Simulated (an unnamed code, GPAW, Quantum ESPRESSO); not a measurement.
# Bands by layer and vacuum level of trilayer P, part 4 of 8

Wanted: the bands by layer, the work function or ionisation potential, and valence spectra of trilayer P.

unnamed code, Quantum ESPRESSO 7.5 and GPAW 26.7.0; DFT, LDA, plane-wave PAW, default files, scalar-relativistic (the session's first sound run).

So far, work function, upper face (eV): step 3 (relaxation) 4.45; step 4 (bands by layer) 4.50.

### Step 5. Quantum ESPRESSO: self-consistent run

This step: DFT, LDA, plane waves, ultrasoft GBRV pseudopotentials, scalar-relativistic (Quantum ESPRESSO 7.5).

The main run's cell is run in Quantum ESPRESSO, with other potentials, to see which digits hang on the program.

scf.in reads:

```
&control
  calculation = 'scf'
  prefix = 'pes'
  outdir = './tmp'
  pseudo_dir = './pp'
  tprnfor = .true.
/
&system
  ibrav = 0
  nat = 12
  ntyp = 1
  ecutwfc = 40.0
  ecutrho = 200.0
  occupations = 'smearing'
  nbnd = 42
  smearing = 'fd'
  degauss = 0.00147
/
&electrons
  conv_thr = 7.2e-08
  mixing_beta = 0.3
  electron_maxstep = 120
  mixing_mode = 'local-TF'
/
ATOMIC_SPECIES
P 30.9738 p_lda_v1.5.uspp.F.UPF
CELL_PARAMETERS angstrom
 3.751818070 0.000000000 0.000000000
 0.000000000 3.345353492 0.000000000
 0.000000000 0.000000000 27.614768160
ATOMIC_POSITIONS crystal
P 0.444175499 -0.000000000 0.716969287
P 0.055824501 0.500000000 0.716969287
P 0.944986951 0.500000000 0.637527432
P 0.555013049 0.000000000 0.637527432
P 0.443857934 0.500000000 0.539854845
P 0.056142066 -0.000000000 0.539854845
P 0.943857934 -0.000000000 0.460145155
P 0.556142066 0.500000000 0.460145155
P 0.444986951 0.000000000 0.362472568
P 0.055013049 0.500000000 0.362472568
P 0.944175499 0.500000000 0.283030713
P 0.555824501 -0.000000000 0.283030713
K_POINTS automatic
8 8 1 0 0 0
```

Run with:

```console
$ OMP_NUM_THREADS=1 mpirun -n 4 pw.x -nk 4 -in scf.in > scf.out
```

The log of the run:

```text
Program PWSCF v.7.5 starts

     This program is part of the open-source Quantum ESPRESSO suite
     for quantum simulation of materials; please cite
         "P. Giannozzi et al., J. Phys.:Condens. Matter 21 395502 (2009);
         "P. Giannozzi et al., J. Phys.:Condens. Matter 29 465901 (2017);
         "P. Giannozzi et al., J. Chem. Phys. 152 154105 (2020);
          URL
     in publications or presentations arising from this work. More details at

     Parallel version (MPI & OpenMP), running on       4 processor cores
     Number of MPI processes:                 4
     Threads/MPI process:                     1

     MPI processes distributed on     1 nodes
     393931 MiB available memory on the printing compute node when the environment starts

     Current dimensions of program PWSCF are:
     Max number of different atomic species (ntypx) = 10
     Max number of k-points (npk) =  40000
     Max angular momentum in pseudopotentials (lmaxx) =  4
     Message from routine setup:
     using ibrav=0 with symmetry is DISCOURAGED, use correct ibrav instead

     K-points division:     npool     =       4
     Subspace diagonalization in iterative solution of the eigenvalue problem:
     a serial algorithm will be used

     G-vector sticks info
     --------------------
     sticks:   dense  smooth     PW     G-vecs:    dense   smooth      PW
     Sum         711     573    173               111677    79971   13469

     Using Slab Decomposition

     bravais-lattice index     =            0
     lattice parameter (alat)  =       7.0899  a.u.
     unit-cell volume          =    2338.9546 (a.u.)^3
     number of atoms/cell      =           12
     number of atomic types    =            1
     number of electrons       =        60.00
     number of Kohn-Sham states=           42
     kinetic-energy cutoff     =      40.0000  Ry
     charge density cutoff     =     200.0000  Ry
     scf convergence threshold =      7.2E-08
     mixing beta               =       0.3000
     number of iterations used =            8  local-TF  mixing
     Exchange-correlation=  SLA  PZ   NOGX NOGC
                           (   1   1   0   0   0   0   0)

     celldm(1)=   7.089909  celldm(2)=   0.000000  celldm(3)=   0.000000
     celldm(4)=   0.000000  celldm(5)=   0.000000  celldm(6)=   0.000000

     crystal axes: (cart. coord. in units of alat)
               a(1) = (   1.000000   0.000000   0.000000 )
               a(2) = (   0.000000   0.891662   0.000000 )
               a(3) = (   0.000000   0.000000   7.360370 )

     reciprocal axes: (cart. coord. in units 2 pi/alat)
               b(1) = (  1.000000  0.000000  0.000000 )
               b(2) = (  0.000000  1.121501  0.000000 )
               b(3) = (  0.000000  0.000000  0.135863 )

     PseudoPot. # 1 for P  read from file:
     ./pp/p_lda_v1.5.uspp.F.UPF
     Pseudo is Ultrasoft + core correction, Zval =  5.0
     Generated by new atomic code, or converted to UPF format
     Using radial grid of  903 points,  6 beta functions with:
                l(1) =   0
                l(2) =   0
                l(3) =   1
                l(4) =   1
                l(5) =   2
                l(6) =   2
     Q(r) pseudized with  8 coefficients,  rinner =    1.300   1.300   1.300
                                                       1.300   1.300

     atomic species   valence    mass     pseudopotential
     P                 5.00    30.97380     P ( 1.00)

      8 Sym. Ops., with inversion, found ( 4 have fractional translation)

   Cartesian axes

     site n.     atom                  positions (alat units)
         1        P      tau(   1) = (   0.4441755   0.0000000   5.2771590  )
         2        P      tau(   2) = (   0.0558245   0.4458310   5.2771590  )
         3        P      tau(   3) = (   0.9449870   0.4458310   4.6924376  )
         4        P      tau(   4) = (   0.5550130   0.0000000   4.6924376  )
         5        P      tau(   5) = (   0.4438579   0.4458310   3.9735313  )
         6        P      tau(   6) = (   0.0561421   0.0000000   3.9735313  )
         7        P      tau(   7) = (   0.9438579   0.0000000   3.3868385  )
         8        P      tau(   8) = (   0.5561421   0.4458310   3.3868385  )
         9        P      tau(   9) = (   0.4449870   0.0000000   2.6679321  )
        10        P      tau(  10) = (   0.0550130   0.4458310   2.6679321  )
        11        P      tau(  11) = (   0.9441755   0.4458310   2.0832107  )
        12        P      tau(  12) = (   0.5558245   0.0000000   2.0832107  )

     number of k points=    25  Fermi-Dirac smearing, width (Ry)=  0.0015
                       cart. coord. in units 2pi/alat
        k(    1) = (   0.0000000   0.0000000   0.0000000), wk =   0.0312500
        k(    2) = (   0.0000000   0.1401877   0.0000000), wk =   0.0625000
        k(    3) = (   0.0000000   0.2803753   0.0000000), wk =   0.0625000
        k(    4) = (   0.0000000   0.4205630   0.0000000), wk =   0.0625000
        k(    5) = (   0.0000000  -0.5607506   0.0000000), wk =   0.0312500
        k(    6) = (   0.1250000   0.0000000   0.0000000), wk =   0.0625000
        k(    7) = (   0.1250000   0.1401877   0.0000000), wk =   0.1250000
        k(    8) = (   0.1250000   0.2803753   0.0000000), wk =   0.1250000
        k(    9) = (   0.1250000   0.4205630   0.0000000), wk =   0.1250000
        k(   10) = (   0.1250000  -0.5607506   0.0000000), wk =   0.0625000
        k(   11) = (   0.2500000   0.0000000   0.0000000), wk =   0.0625000
        k(   12) = (   0.2500000   0.1401877   0.0000000), wk =   0.1250000
        k(   13) = (   0.2500000   0.2803753   0.0000000), wk =   0.1250000
        k(   14) = (   0.2500000   0.4205630   0.0000000), wk =   0.1250000
        k(   15) = (   0.2500000  -0.5607506   0.0000000), wk =   0.0625000
        k(   16) = (   0.3750000   0.0000000   0.0000000), wk =   0.0625000
        k(   17) = (   0.3750000   0.1401877   0.0000000), wk =   0.1250000
        k(   18) = (   0.3750000   0.2803753   0.0000000), wk =   0.1250000
        k(   19) = (   0.3750000   0.4205630   0.0000000), wk =   0.1250000
        k(   20) = (   0.3750000  -0.5607506   0.0000000), wk =   0.0625000
        k(   21) = (  -0.5000000   0.0000000   0.0000000), wk =   0.0312500
        k(   22) = (  -0.5000000   0.1401877   0.0000000), wk =   0.0625000
        k(   23) = (  -0.5000000   0.2803753   0.0000000), wk =   0.0625000
        k(   24) = (  -0.5000000   0.4205630   0.0000000), wk =   0.0625000
        k(   25) = (  -0.5000000  -0.5607506   0.0000000), wk =   0.0312500

[...]
iteration # 11     ecut=    40.00 Ry     beta= 0.30
     Davidson diagonalization with overlap
     ethr =  4.27E-08,  avg # of iterations =  2.0

     negative rho (up, down):  2.805E-04 0.000E+00

     total energy              =    -186.68243352 Ry
     estimated scf accuracy    <       0.00000299 Ry

     iteration # 12     ecut=    40.00 Ry     beta= 0.30
     Davidson diagonalization with overlap
     ethr =  4.98E-09,  avg # of iterations =  4.6

     negative rho (up, down):  3.306E-04 0.000E+00

     total energy              =    -186.68243565 Ry
     estimated scf accuracy    <       0.00000186 Ry

     iteration # 13     ecut=    40.00 Ry     beta= 0.30
     Davidson diagonalization with overlap
     ethr =  3.09E-09,  avg # of iterations =  2.3

     negative rho (up, down):  3.407E-04 0.000E+00

     total energy              =    -186.68243592 Ry
     estimated scf accuracy    <       0.00000011 Ry

     iteration # 14     ecut=    40.00 Ry     beta= 0.30
     Davidson diagonalization with overlap
     ethr =  1.77E-10,  avg # of iterations =  5.1

     negative rho (up, down):  3.314E-04 0.000E+00

     End of self-consistent calculation

          k = 0.0000 0.0000 0.0000 ( 10043 PWs)   bands (ev):

   -13.3162 -13.0755 -12.8693 -10.6768 -10.0364  -9.5298  -4.9855  -4.9050
    -4.8507  -4.5185  -3.5880  -2.6911  -2.2383  -2.0125  -1.8056  -1.7640
    -1.5460  -1.3764  -0.9914  -0.5315  -0.1968   0.1520   0.1805   0.2105
     0.5289   0.5681   0.8284   2.4392   2.4647   3.2612   3.3035   3.7907
     3.7972   4.0061   4.3450   4.9326   5.3207   5.7687   5.8600   7.0858
     7.2466   7.4390

          k = 0.0000 0.1402 0.0000 ( 10027 PWs)   bands (ev):

   -13.1280 -12.8885 -12.6835 -10.4853  -9.8466  -9.3413  -5.5251  -5.4798
    -5.4741  -4.3459  -3.4190  -2.5277  -2.1509  -2.0621  -2.0587  -1.8429
    -1.7024  -1.6674  -1.6428  -1.3840  -1.3763   0.3330   0.3652   0.4108
     0.6732   0.6978   1.1048   2.6177   2.7042   3.2050   3.2923   3.9502
     4.7614   4.9639   5.0809   5.3535   6.1679   6.2046   6.3821   6.4971
     6.5918   6.6364

          k = 0.0000 0.2804 0.0000 (  9987 PWs)   bands (ev):

   -12.5667 -12.3307 -12.1296  -9.9131  -9.2796  -8.7783  -7.0847  -6.9391
    -6.8351  -4.0923  -3.8367  -3.5931  -3.1942  -2.9234  -2.0543  -1.6922
    -1.6436  -1.5829  -1.5407  -1.3445  -1.1669   0.5096   0.7475   0.7847
     1.0254   1.0620   1.5736   2.0385   2.3734   2.4696   3.1440   4.3405
     4.5207   4.7446   5.1069   5.3099   5.4848   5.5939   5.6261   6.5616
     6.9816   6.9974

          k = 0.0000 0.4206 0.0000 (  9934 PWs)   bands (ev):

   -11.6423 -11.4131 -11.2196  -8.9667  -8.8180  -8.6238  -8.4685  -8.3429
[...]
5.3064   5.6842

          k = 0.0000-0.5608 0.0000 (  9920 PWs)   bands (ev):

[...]
5.2133   5.2133

          k = 0.1250 0.0000 0.0000 ( 10031 PWs)   bands (ev):

[...]
6.5607   6.6679

          k = 0.1250 0.1402 0.0000 ( 10008 PWs)   bands (ev):

[...]
6.9465   7.0528

          k = 0.1250 0.2804 0.0000 (  9963 PWs)   bands (ev):

[...]
6.9857   6.9962

          k = 0.1250 0.4206 0.0000 (  9932 PWs)   bands (ev):

[...]
5.9238   6.1217

          k = 0.1250-0.5608 0.0000 (  9948 PWs)   bands (ev):

[...]
5.9345   5.9345

          k = 0.2500 0.0000 0.0000 ( 10028 PWs)   bands (ev):

[...]
5.4893   6.3082

          k = 0.2500 0.1402 0.0000 (  9998 PWs)   bands (ev):

[...]
6.6550   6.7129

          k = 0.2500 0.2804 0.0000 (  9989 PWs)   bands (ev):

[...]
7.2721   7.8104

          k = 0.2500 0.4206 0.0000 (  9973 PWs)   bands (ev):

[...]
7.2561   7.3660

          k = 0.2500-0.5608 0.0000 (  9972 PWs)   bands (ev):

[...]
6.4656   6.4656

          k = 0.3750 0.0000 0.0000 (  9994 PWs)   bands (ev):

[...]
5.8028   6.1156

          k = 0.3750 0.1402 0.0000 ( 10006 PWs)   bands (ev):

[...]
6.3009   6.8131

          k = 0.3750 0.2804 0.0000 ( 10025 PWs)   bands (ev):

[...]
7.7840   8.1326

          k = 0.3750 0.4206 0.0000 (  9982 PWs)   bands (ev):

[...]
7.7277   8.3087

          k = 0.3750-0.5608 0.0000 ( 10004 PWs)   bands (ev):

[...]
8.3057   8.3057

          k =-0.5000 0.0000 0.0000 (  9986 PWs)   bands (ev):

[...]
5.2135   5.2135

          k =-0.5000 0.1402 0.0000 ( 10016 PWs)   bands (ev):

[...]
6.5955   6.5955

          k =-0.5000 0.2804 0.0000 ( 10022 PWs)   bands (ev):

[...]
7.4292   7.4292

          k =-0.5000 0.4206 0.0000 ( 10010 PWs)   bands (ev):

[...]
-3.5637  -3.5637  -2.2805  -2.2805  -1.7028  -1.7028  -1.1226  -1.1226
    -0.2309  -0.2309   0.6093   0.6093   1.0700   1.0700   4.9109   4.9109
     5.2658   5.2658   6.2996   6.2996   7.2093   7.2093   8.4509   8.4510
     8.6938   8.6939

          k =-0.5000-0.5608 0.0000 ( 10016 PWs)   bands (ev):

    -9.1963  -9.1963  -9.1322  -9.1322  -9.1305  -9.1305  -7.0662  -7.0662
    -6.9128  -6.9128  -6.8980  -6.8980  -3.7784  -3.7784  -3.7775  -3.7775
    -3.4263  -3.4263  -2.8336  -2.8336  -2.5746  -2.5746  -2.4044  -2.4044
     0.4605   0.4605   0.4966   0.4966   0.8245   0.8245   4.8060   4.8060
     5.1041   5.1041   5.5562   5.5562   7.6644   7.6644   8.2448   8.2448
     8.8801   8.8801

     the Fermi energy is     3.2909 ev

!    total energy              =    -186.68243597 Ry
     estimated scf accuracy    <       0.00000006 Ry
     smearing contrib. (-TS)   =      -0.00029979 Ry
     internal energy E=F+TS    =    -186.68213617 Ry

     The total energy is F=E-TS. E is the sum of the following terms:
     one-electron contribution =   -1936.92536624 Ry
     hartree contribution      =     988.82056099 Ry
     xc contribution           =     -71.70274293 Ry
     ewald contribution        =     833.12541201 Ry

     convergence has been achieved in  14 iterations

     negative rho (up, down):  3.314E-04 0.000E+00

     Forces acting on atoms (cartesian axes, Ry/au):

     atom    1 type  1   force =    -0.00009488   -0.00000000    0.00561961
     atom    2 type  1   force =     0.00009488    0.00000000    0.00561961
     atom    3 type  1   force =     0.00316112    0.00000000    0.00075037
     atom    4 type  1   force =    -0.00316112   -0.00000000    0.00075037
     atom    5 type  1   force =     0.00410942    0.00000000   -0.00013749
     atom    6 type  1   force =    -0.00410942   -0.00000000   -0.00013749
     atom    7 type  1   force =     0.00410942   -0.00000000    0.00013749
     atom    8 type  1   force =    -0.00410942   -0.00000000    0.00013749
     atom    9 type  1   force =     0.00316112   -0.00000000   -0.00075037
     atom   10 type  1   force =    -0.00316112   -0.00000000   -0.00075037
     atom   11 type  1   force =    -0.00009488    0.00000000   -0.00561961
     atom   12 type  1   force =     0.00009488    0.00000000   -0.00561961

     Total force =     0.015369     Total SCF correction =     0.000533

     XML data file, charge density, pseudopotentials, collected wavefunctions

     Called by init_run:

     Called by electrons:

     Called by c_bands:

     Called by *egterg:

     Called by h_psi:

     General routines

     Parallel routines

=------------------------------------------------------------------------------=
   JOB DONE.
=------------------------------------------------------------------------------=
```

This step gave:

```
free energy  : -2539.9439 eV
Fermi energy : 3.291 eV
```

### Step 6. Quantum ESPRESSO: planar potential

pp.x writes the bare plus Hartree potential and average.x takes its planar mean, whose flat part in the vacuum is the vacuum level.

pp.in reads:

```
&inputpp
  prefix = 'pes'
  outdir = './tmp'
  filplot = 'v.dat'
  plot_num = 11
/
```

average.in reads:

```
1
v.dat
1.0
400
3
3.779
```

Run with:

```console
$ OMP_NUM_THREADS=1 pp.x -in pp.in > pp.out
$ OMP_NUM_THREADS=1 average.x < average.in > average.out
```

The log of the run:

```text
[banner, memory and clock lines left out]
Program POST-PROC v.7.5 starts

          URL

     ./tmp/pes.save/

     IMPORTANT: XC functional enforced from input :
     Exchange-correlation= PZ
                           (   1   1   0   0   0   0   0)
     Any further DFT definition will be discarded
     Please, verify this is what you really want

     G-vector sticks info

     negative rho (up, down):  3.314E-04 0.000E+00

     Calling punch_plot, plot_num =  11
     Writing data to file  v.dat
     Message from routine chdens:
     namelist plot not found or invalid, exiting
```

Numbers from this step:

| Property | Result |
| --- | --- |
| work function, upper face | 4.506 eV |
| work function, lower face | 4.506 eV |

The planar mean, electrostatic potential oscillates, so the rows of the table below give means over windows of 2.45 Å about each position, cut where the curve ends. Its maxima inside the range that stand out by 2 % of the span (Å: eV): 8.9: -0.739, 11.4: 2.01, 13.8: -0.740, 16.2: 2.01, 18.7: -0.739. Its minima: 7.8: -21.8, 10.0: -21.9, 12.7: -21.9, 14.9: -21.9, 17.6: -21.9, 19.8: -21.8.

From the Fermi level. The planar mean, electrostatic potential by z; means over each step:

| z (Å) | planar mean, electrostatic potential (eV) |
| --- | --- |
| 1.23 | 4.51 |
| 3.68 | 4.50 |
| 6.12 | 2.22 |
| 8.58 | -10.6 |
| 11.03 | -6.53 |
| 13.47 | -10.7 |
| 15.93 | -6.53 |
| 18.38 | -10.7 |
| 20.83 | -4.05 |
| 23.28 | 4.49 |
| 25.73 | 4.51 |

(Part 4 of 8 ends here.)

[Logs are printed without paths, hosts, clocks, repeated set-up lines and the standing remarks that a program may print on its own settings, such as how far it seeks lower states.]

[Hosts, paths, dates, database ids (printed as entryN), source tags and the programs' standing remarks are cut or masked in the printed files.]

[Maps of the electrostatic potential energy from the unnamed code leave out the sawtooth potential of an applied field or a dipole correction, so their vacuum need not be flat; work functions include it.]
